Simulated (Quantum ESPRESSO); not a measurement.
## Strain and the band edges of CaO (Lime)

Wanted: volume and shear deformation potentials of CaO (Lime), with elastic constants from the same runs.

Calculated with Quantum ESPRESSO 7.5; DFT PBE, scalar-relativistic, plane waves, PseudoDojo norm-conserving pseudopotentials, table sr-pbe-0.4.1-standard.

### 1. The starting structure

It takes space group Fm-3m (No. 225, cubic). Conventional cell: a = 4.813 Å, b = 4.813 Å, c = 4.813 Å, α = 90.00°, β = 90.00°, γ = 90.00°. Nearest to Ca lie 6 O at 2.41 Å. Nearest to O lie 6 Ca at 2.41 Å. Farther neighbours and most contacts between anions are not listed.

Structure file:

```cif
data_structure
_symmetry_space_group_name_H-M 'P 1'
_symmetry_Int_Tables_number 1
_cell_length_a 3.4033
_cell_length_b 3.4033
_cell_length_c 3.4033
_cell_angle_alpha 60.000
_cell_angle_beta 60.000
_cell_angle_gamma 60.000
_cell_volume 27.87
loop_
_atom_site_label
_atom_site_type_symbol
_atom_site_fract_x
_atom_site_fract_y
_atom_site_fract_z
_atom_site_occupancy
Ca1 Ca 0.00000 0.00000 0.00000 1
O2 O 0.50000 0.50000 0.50000 1
```

### 2. Ground state

The self-consistent density of the unstrained cell, on which its band runs build.

The input, scf.in:

```
&CONTROL
  calculation = 'scf'
  prefix      = 'x'
  outdir      = './tmp'
  pseudo_dir  = './pseudo'
  tprnfor     = .true.
  tstress     = .true.
/
&SYSTEM
  ibrav       = 0
  nat         = 2
  ntyp        = 2
  ecutwfc     = 84.0
  occupations = 'fixed'
  nbnd        = 10
/
&ELECTRONS
  conv_thr         = 1.0d-12
  mixing_beta      = 0.7
  electron_maxstep = 100
/
ATOMIC_SPECIES
 Ca     40.0780  Ca.upf
 O      15.9990  O.upf
CELL_PARAMETERS angstrom
     0.000000000    2.406500000    2.406500000
     2.406500000    0.000000000    2.406500000
     2.406500000    2.406500000    0.000000000
ATOMIC_POSITIONS crystal
 Ca     0.000000000   0.000000000   0.000000000
 O      0.500000000   0.500000000   0.500000000
K_POINTS automatic
 8 8 8 0 0 0
```

Started as:

```sh
> OMP_NUM_THREADS=1 mpirun -n 4 pw.x -nk 4 -in scf.in > scf.out
```

Output:

```text
Program PWSCF v.7.5

     This program is part of the open-source Quantum ESPRESSO suite
     for quantum simulation of materials; please cite
         "P. Giannozzi et al., J. Phys.:Condens. Matter 21 395502 (2009);
         "P. Giannozzi et al., J. Phys.:Condens. Matter 29 465901 (2017);
         "P. Giannozzi et al., J. Chem. Phys. 152 154105 (2020);
     in publications or presentations arising from this work. More details at

     Message from routine setup:
[...]
Total force =     0.000000     Total SCF correction =     0.000000

     Computing stress (Cartesian axis) and pressure

          total   stress  (Ry/bohr**3)                   (kbar)     P=        8.88
   0.00006035  -0.00000000   0.00000000            8.88       -0.00        0.00
  -0.00000000   0.00006035   0.00000000           -0.00        8.88        0.00
   0.00000000   0.00000000   0.00006035            0.00        0.00        8.88

     Writing all to output data dir ./tmp/x.save/ :
     XML data file, charge density, pseudopotentials, collected wavefunctions

   JOB DONE.
[key lines of the parts left out:]
!    total energy              =    -110.77446014 Ry
convergence has been achieved in  13 iterations
```

The job ended after 6.5 s (4 MPI ranks of Arm Neoverse V1, shared host; peak memory 0.08 GiB; 26 s of CPU time).

Numbers from this step:

```
free energy                  : -1507.1633 eV
energy per atom              : -753.5817 eV
volume per atom              : 13.94 Å³
pressure                     : 0.8880 GPa
gap on the ground-state mesh : 3.662 eV
```

At this level the gap is 3.66 eV on the k-mesh of the self-consistent run, which can miss the band edges.

### 3. Curvature at the band edges

Central differences along 13 directions give the curvature at each extremum. Two step lengths are used, which the caption names.

The input, bands.in:

```
&CONTROL
  verbosity = 'high'
  calculation = 'bands'
  prefix      = 'x'
  outdir      = './tmp'
  pseudo_dir  = './pseudo'
/
&SYSTEM
  nbnd = 16
  ibrav       = 0
  nat         = 2
  ntyp        = 2
  ecutwfc     = 84.0
  occupations = 'fixed'
/
&ELECTRONS
  diago_full_acc = .true.
  diago_thr_init = 1.0d-9
  conv_thr         = 1.0d-12
  mixing_beta      = 0.7
  electron_maxstep = 100
/
ATOMIC_SPECIES
 Ca     40.0780  Ca.upf
 O      15.9990  O.upf
CELL_PARAMETERS angstrom
     0.000000000    2.406500000    2.406500000
     2.406500000    0.000000000    2.406500000
     2.406500000    2.406500000    0.000000000
ATOMIC_POSITIONS crystal
 Ca     0.000000000   0.000000000   0.000000000
 O      0.500000000   0.500000000   0.500000000
K_POINTS crystal
 159
   0.000000000 -0.500000000 -0.500000000 1
   0.000000000 -0.484679745 -0.484679745 1
   0.015320255 -0.500000000 -0.484679745 1
   0.015320255 -0.484679745 -0.500000000 1
   0.010833056 -0.489166944 -0.478333888 1
  -0.010833056 -0.489166944 -0.500000000 1
   0.010833056 -0.478333888 -0.489166944 1
  -0.010833056 -0.500000000 -0.489166944 1
      [... 151 more points cut here ...]
```

Started as:

```sh
> OMP_NUM_THREADS=1 mpirun -n 4 pw.x -nk 4 -in bands.in > bands.out
```

Output:

```text
[banner, memory and clock lines left out]
Program PWSCF v.7.5

     Atomic positions and unit cell read from directory:
     ./tmp/x.save/

     Message from routine setup:
     using ibrav=0 with symmetry is DISCOURAGED, use correct ibrav instead

     G-vector sticks info

     bravais-lattice index     =            0
     lattice parameter (alat)  =       6.4313  a.u.
     unit-cell volume          =     188.0980 (a.u.)^3
     number of atoms/cell      =            2
     number of atomic types    =            2
     number of electrons       =        16.00
[...]
k =-0.6854-0.0000 0.0000 (  2450 PWs)   bands (ev):

   -29.7990 -11.2776 -10.9111 -10.9111  -7.4783   6.4405   7.3714   7.3714
[...]
k =-0.7071 0.0217 0.0000 (  2450 PWs)   bands (ev):

[...]
k =-0.7071 0.0000 0.0217 (  2450 PWs)   bands (ev):

[...]
[... levels at further points cut ...]
          k =-0.6821-0.0250-0.0250 (  2452 PWs)   bands (ev):

   -29.7991 -11.2757 -10.9195 -10.9096  -7.4680   6.4403   7.3435   7.3608
    11.4498  15.7790  16.6305  17.1718  17.2248  19.0088  21.2171  25.4365

     XML data file, pseudopotentials, collected wavefunctions
```

Wall time 19 s (4 MPI ranks); peak memory 0.08 GiB.

Numbers from this step:

```yaml
gap: 3.662 eV
least_direct_gap_at_the_extrema: 4.036 eV
```

Principal masses from central differences at 0.008 and 0.03 1/Å; none where several bands meet, where no mass tensor could be fitted or where the gap at the point is too small for a parabola; 0.04 and 0.08 1/Å away from Γ, extrapolated to zero step, since the plane-wave count jumps with k. Band extrema:

```csv
band,point,k1,k2,k3,valleys in the zone,degeneracy,E - E_VBM (eV),direct gap there (eV),m1 (m_e),m2 (m_e),m3 (m_e),DOS mass of one valley (m_e),conductivity mass (m_e),non-parabolicity (1/eV)
conduction,X,0,0.5,0.5,3,1,3.662,4.036,0.44,0.44,1.42,0.651,0.572,-
valence,Γ,0,0,0,1,3,0,4.715,-,-,-,-,-,-
valence,X,0,0.5,0.5,3,2,-0.3739,4.036,-,-,-,-,-,-
```

The refined gap is 3.662 eV, within a few meV of the value on the ground-state mesh. The valence top is threefold here, which spin–orbit coupling would split.

### 4. Ground state of the strained cell: uniform, +1 %

Uniform scaling of the cell gives the volume potentials and the stiffness against it.

The cell differs from the one that the last finished run ended in (a 3.403 → 3.437 Å, b 3.403 → 3.437 Å, c 3.403 → 3.437 Å).

scf.in, as its differences from that of step 2:

```diff
@@ -17,3 +17,3 @@
 &ELECTRONS
-  conv_thr         = 1.0d-12
+  conv_thr         = 1.0d-10
   mixing_beta      = 0.7
@@ -25,5 +25,5 @@
 CELL_PARAMETERS angstrom
-     0.000000000    2.406500000    2.406500000
-     2.406500000    0.000000000    2.406500000
-     2.406500000    2.406500000    0.000000000
+     0.000000000    2.430565000    2.430565000
+     2.430565000    0.000000000    2.430565000
+     2.430565000    2.430565000    0.000000000
 ATOMIC_POSITIONS crystal
@@ -32,2 +32,2 @@
 K_POINTS automatic
- 8 8 8 0 0 0
+ 6 6 6 0 0 0
```

Started as:

```sh
> OMP_NUM_THREADS=1 mpirun -n 4 pw.x -nk 4 -in scf.in > scf.out
```

Output:

```text
[banner, memory and clock lines left out]
Program PWSCF v.7.5

     Message from routine setup:
     using ibrav=0 with symmetry is DISCOURAGED, use correct ibrav instead

     G-vector sticks info

     bravais-lattice index     =            0
     lattice parameter (alat)  =       6.4956  a.u.
     unit-cell volume          =     193.7976 (a.u.)^3
     number of atoms/cell      =            2
     number of atomic types    =            2
     number of electrons       =        16.00
[...]
atom    2 type  2   force =     0.00000000    0.00000000   -0.00000000

     Total force =     0.000000     Total SCF correction =     0.000000

     Computing stress (Cartesian axis) and pressure

          total   stress  (Ry/bohr**3)                   (kbar)     P=      -21.74
  -0.00014781  -0.00000000   0.00000000          -21.74       -0.00        0.00
  -0.00000000  -0.00014781   0.00000000           -0.00      -21.74        0.00
   0.00000000   0.00000000  -0.00014781            0.00        0.00      -21.74

     XML data file, charge density, pseudopotentials, collected wavefunctions
[key lines of the parts left out:]
!    total energy              =    -110.77419745 Ry
convergence has been achieved in  13 iterations
```

The job ended after 3.8 s (4 MPI ranks; peak memory 0.4 GiB; 15 s of CPU time).

A gap read on the k-mesh alone can miss the band edges.

### 5. Strained cell: uniform, +1 %

The levels at the band extrema in this cell.

The input, bands.in:

```
&CONTROL
  verbosity = 'high'
  calculation = 'bands'
  prefix      = 'x'
  outdir      = './tmp'
  pseudo_dir  = './pseudo'
/
&SYSTEM
  nbnd = 16
  ibrav       = 0
  nat         = 2
  ntyp        = 2
  ecutwfc     = 84.0
  occupations = 'fixed'
/
&ELECTRONS
  diago_full_acc = .true.
  diago_thr_init = 1.0d-9
  conv_thr         = 1.0d-10
  mixing_beta      = 0.7
  electron_maxstep = 100
/
ATOMIC_SPECIES
 Ca     40.0780  Ca.upf
 O      15.9990  O.upf
CELL_PARAMETERS angstrom
     0.000000000    2.430565000    2.430565000
     2.430565000    0.000000000    2.430565000
     2.430565000    2.430565000    0.000000000
ATOMIC_POSITIONS crystal
 Ca     0.000000000   0.000000000   0.000000000
 O      0.500000000   0.500000000   0.500000000
K_POINTS crystal
 4
   0.000000000  0.500000000  0.500000000 1
   0.500000000  0.000000000  0.500000000 1
   0.500000000  0.500000000  0.000000000 1
   0.000000000  0.000000000  0.000000000 1
```

Started as:

```sh
> OMP_NUM_THREADS=1 mpirun -n 4 pw.x -nk 4 -in bands.in > bands.out
```

Output:

```text
[banner, memory and clock lines left out]
Program PWSCF v.7.5

     Atomic positions and unit cell read from directory:
     ./tmp/x.save/

     Message from routine setup:
     using ibrav=0 with symmetry is DISCOURAGED, use correct ibrav instead

     G-vector sticks info

     bravais-lattice index     =            0
     lattice parameter (alat)  =       6.4956  a.u.
     unit-cell volume          =     193.7976 (a.u.)^3
     number of atoms/cell      =            2
     number of atomic types    =            2
     number of electrons       =        16.00
[...]
-30.2653 -11.6895 -11.3601 -11.3601  -7.7517   6.1117   7.0420   7.0420
    11.0868  15.2246  16.1179  16.7157  16.7157  18.3638  20.4467  24.8898

          k = 0.0000 0.7071 0.0000 (  2498 PWs)   bands (ev):

   -30.2653 -11.6895 -11.3601 -11.3601  -7.7517   6.1117   7.0420   7.0420
[...]
k = 0.0000 0.0000 0.7071 (  2498 PWs)   bands (ev):

[...]
k = 0.0000 0.0000 0.0000 (  2565 PWs)   bands (ev):

   -30.3788 -11.1588 -11.1588 -11.1588  -7.9876   7.4210   7.4210   7.4210
    11.8960  13.5717  13.5717  13.5717  15.0111  15.0111  22.2324  29.3403

     XML data file, pseudopotentials, collected wavefunctions
```

Wall time 1.2 s (4 MPI ranks); peak memory 0.4 GiB.

From the highest filled level of the list; bands 1 to 8 are filled. Levels at the listed points:

```csv
k1,k2,k3,band 6 (eV),band 7 (eV),band 8 (eV),band 9 (eV),band 10 (eV),band 11 (eV)
0,0.5,0.5,-1.309,-0.3789,-0.3789,3.666,7.804,8.697
0.5,0,0.5,-1.309,-0.3789,-0.3789,3.666,7.804,8.697
0.5,0.5,0,-1.309,-0.3789,-0.3789,3.666,7.804,8.697
0,0,0,0,0,0,4.475,6.151,6.151
```

### 6. Ground state of the strained cell: uniform, -1 %

The same strain reversed: the difference of the two runs gives the linear term.

The cell differs from the one that the last finished run ended in (a 3.437 → 3.369 Å, b 3.437 → 3.369 Å, c 3.437 → 3.369 Å).

scf.in, as its differences from that of step 4:

```diff
@@ -25,5 +25,5 @@
 CELL_PARAMETERS angstrom
-     0.000000000    2.430565000    2.430565000
-     2.430565000    0.000000000    2.430565000
-     2.430565000    2.430565000    0.000000000
+     0.000000000    2.382435000    2.382435000
+     2.382435000    0.000000000    2.382435000
+     2.382435000    2.382435000    0.000000000
 ATOMIC_POSITIONS crystal
```

Started as:

```sh
> OMP_NUM_THREADS=1 mpirun -n 4 pw.x -nk 4 -in scf.in > scf.out
```

Output:

```text
[banner, memory and clock lines left out]
Program PWSCF v.7.5

     Message from routine setup:
     using ibrav=0 with symmetry is DISCOURAGED, use correct ibrav instead

     G-vector sticks info

     bravais-lattice index     =            0
     lattice parameter (alat)  =       6.3670  a.u.
     unit-cell volume          =     182.5113 (a.u.)^3
     number of atoms/cell      =            2
     number of atomic types    =            2
     number of electrons       =        16.00
[...]
atom    2 type  2   force =    -0.00000000    0.00000000    0.00000000

     Total force =     0.000000     Total SCF correction =     0.000000

     Computing stress (Cartesian axis) and pressure

          total   stress  (Ry/bohr**3)                   (kbar)     P=       44.10
   0.00029979   0.00000000   0.00000000           44.10        0.00        0.00
   0.00000000   0.00029979   0.00000000            0.00       44.10        0.00
   0.00000000   0.00000000   0.00029979            0.00        0.00       44.10

     XML data file, charge density, pseudopotentials, collected wavefunctions
[key lines of the parts left out:]
!    total energy              =    -110.77345222 Ry
convergence has been achieved in   9 iterations
```

Elapsed: 3.1 s, on 4 MPI ranks; peak memory 0.4 GiB; 12 s of CPU time.

The run ends at a pressure of 4.41 GPa.

### 7. Strained cell: uniform, -1 %

bands.in, as its differences from that of step 5:

```diff
@@ -26,5 +26,5 @@
 CELL_PARAMETERS angstrom
-     0.000000000    2.430565000    2.430565000
-     2.430565000    0.000000000    2.430565000
-     2.430565000    2.430565000    0.000000000
+     0.000000000    2.382435000    2.382435000
+     2.382435000    0.000000000    2.382435000
+     2.382435000    2.382435000    0.000000000
 ATOMIC_POSITIONS crystal
```

Started as:

```sh
> OMP_NUM_THREADS=1 mpirun -n 4 pw.x -nk 4 -in bands.in > bands.out
```

Output:

```text
[banner, memory and clock lines left out]
Program PWSCF v.7.5

     Atomic positions and unit cell read from directory:
     ./tmp/x.save/

     Message from routine setup:
     using ibrav=0 with symmetry is DISCOURAGED, use correct ibrav instead

     G-vector sticks info

     bravais-lattice index     =            0
     lattice parameter (alat)  =       6.3670  a.u.
     unit-cell volume          =     182.5113 (a.u.)^3
     number of atoms/cell      =            2
     number of atomic types    =            2
     number of electrons       =        16.00
[...]
-29.3182 -10.8565 -10.4508 -10.4508  -7.1996   6.7994   7.7172   7.7172
    11.7377  16.3330  17.1252  17.7851  17.7851  19.5874  21.9105  26.4234

          k = 0.0000 0.7071 0.0000 (  2346 PWs)   bands (ev):

   -29.3182 -10.8565 -10.4508 -10.4508  -7.1996   6.7994   7.7172   7.7172
[...]
k = 0.0000 0.0000 0.7071 (  2346 PWs)   bands (ev):

[...]
k = 0.0000 0.0000 0.0000 (  2421 PWs)   bands (ev):

   -29.4666 -10.2045 -10.2045 -10.2045  -7.4333   8.0842   8.0842   8.0842
    13.0501  14.3859  14.3859  14.3859  15.9290  15.9290  23.2665  30.9027

     XML data file, pseudopotentials, collected wavefunctions
```

Wall time 1.2 s (4 MPI ranks); peak memory 0.4 GiB; 4.7 s of CPU time.

From the highest filled level of the list; bands 1 to 8 are filled. Levels at the listed points:

```csv
k1,k2,k3,band 6 (eV),band 7 (eV),band 8 (eV),band 9 (eV),band 10 (eV),band 11 (eV)
0,0.5,0.5,-1.285,-0.367,-0.367,3.653,8.249,9.041
0.5,0,0.5,-1.285,-0.367,-0.367,3.653,8.249,9.041
0.5,0.5,0,-1.285,-0.367,-0.367,3.653,8.249,9.041
0,0,0,0,0,0,4.966,6.302,6.302
```

### 8. Ground state of the strained cell: along z, +1 %

A stretch along z lowers the symmetry: it can split degenerate edges and shift valleys on the z axis against those on x and y.

The cell differs from the one that the last finished run ended in (a 3.369 → 3.420 Å, b 3.369 → 3.420 Å, c 3.369 → 3.403 Å, γ 60.0 → 59.7°).

scf.in, as its differences from that of step 6:

```diff
@@ -25,5 +25,5 @@
 CELL_PARAMETERS angstrom
-     0.000000000    2.382435000    2.382435000
-     2.382435000    0.000000000    2.382435000
-     2.382435000    2.382435000    0.000000000
+     0.000000000    2.406500000    2.430565000
+     2.406500000    0.000000000    2.430565000
+     2.406500000    2.406500000    0.000000000
 ATOMIC_POSITIONS crystal
```

Started as:

```sh
> OMP_NUM_THREADS=1 mpirun -n 4 pw.x -nk 4 -in scf.in > scf.out
```

Output:

```text
[banner, memory and clock lines left out]
Program PWSCF v.7.5

     Message from routine setup:
     using ibrav=0 with symmetry is DISCOURAGED, use correct ibrav instead

     G-vector sticks info

     bravais-lattice index     =            0
     lattice parameter (alat)  =       6.4636  a.u.
     unit-cell volume          =     189.9790 (a.u.)^3
     number of atoms/cell      =            2
     number of atomic types    =            2
     number of electrons       =        16.00
[...]
atom    2 type  2   force =     0.00000000    0.00000000   -0.00000000

     Total force =     0.000000     Total SCF correction =     0.000000

     Computing stress (Cartesian axis) and pressure

          total   stress  (Ry/bohr**3)                   (kbar)     P=       -1.52
   0.00002125   0.00000000   0.00000000            3.13        0.00        0.00
   0.00000000   0.00002125  -0.00000000            0.00        3.13       -0.00
  -0.00000000  -0.00000000  -0.00007357           -0.00       -0.00      -10.82

     XML data file, charge density, pseudopotentials, collected wavefunctions
[key lines of the parts left out:]
!    total energy              =    -110.77444005 Ry
convergence has been achieved in  10 iterations
```

Run time: 5.1 s. Hardware: 4 MPI ranks; peak memory 0.4 GiB.

The run ends at a pressure of -0.15 GPa.

### 9. Strained cell: along z, +1 %

bands.in, as its differences from that of step 7:

```diff
@@ -26,5 +26,5 @@
 CELL_PARAMETERS angstrom
-     0.000000000    2.382435000    2.382435000
-     2.382435000    0.000000000    2.382435000
-     2.382435000    2.382435000    0.000000000
+     0.000000000    2.406500000    2.430565000
+     2.406500000    0.000000000    2.430565000
+     2.406500000    2.406500000    0.000000000
 ATOMIC_POSITIONS crystal
```

Started as:

```sh
> OMP_NUM_THREADS=1 mpirun -n 4 pw.x -nk 4 -in bands.in > bands.out
```

Output:

```text
[banner, memory and clock lines left out]
Program PWSCF v.7.5

     Atomic positions and unit cell read from directory:
     ./tmp/x.save/

     Message from routine setup:
     using ibrav=0 with symmetry is DISCOURAGED, use correct ibrav instead

     G-vector sticks info

     bravais-lattice index     =            0
     lattice parameter (alat)  =       6.4636  a.u.
     unit-cell volume          =     189.9790 (a.u.)^3
     number of atoms/cell      =            2
     number of atomic types    =            2
     number of electrons       =        16.00
[...]
-29.9536 -11.4133 -11.0690 -11.0632  -7.5718   6.3516   7.2435   7.2615
    11.2901  15.5870  16.4496  17.0315  17.1021  18.7842  20.9386  25.3296

          k = 0.0000 0.7107 0.0000 (  2462 PWs)   bands (ev):

   -29.9536 -11.4133 -11.0690 -11.0632  -7.5718   6.3516   7.2435   7.2615
[...]
k = 0.0000 0.0000 0.7036 (  2474 PWs)   bands (ev):

[...]
k = 0.0000 0.0000 0.0000 (  2461 PWs)   bands (ev):

   -30.0790 -10.8512 -10.8438 -10.8438  -7.8082   7.6219   7.6437   7.6437
    12.2667  13.7948  13.8607  13.8607  15.2712  15.3559  22.5718  29.8115

     XML data file, pseudopotentials, collected wavefunctions
```

The job ended after 1.3 s (4 MPI ranks; peak memory 0.4 GiB).

From the highest filled level of the list; bands 1 to 8 are filled. Levels at the listed points:

```csv
k1,k2,k3,band 6 (eV),band 7 (eV),band 8 (eV),band 9 (eV),band 10 (eV),band 11 (eV)
0,0.5,0.5,-1.292,-0.4002,-0.3822,3.646,7.943,8.806
0.5,0,0.5,-1.292,-0.4002,-0.3822,3.646,7.943,8.806
0.5,0.5,0,-1.346,-0.3664,-0.3664,3.677,7.934,8.806
0,0,0,-0.0218,0,0,4.623,6.151,6.217
```

(Continued in part 2 of 2.)

[Launcher and loader lines and one remark on files are left out of these logs.]

[Logs are printed without paths, hosts, clocks, repeated set-up lines and the standing remarks that a program may print on its own settings, such as how far it seeks lower states.]

[Hosts, paths, dates, database ids (printed as entryN), source tags and the programs' standing remarks are cut or masked in the printed files.]
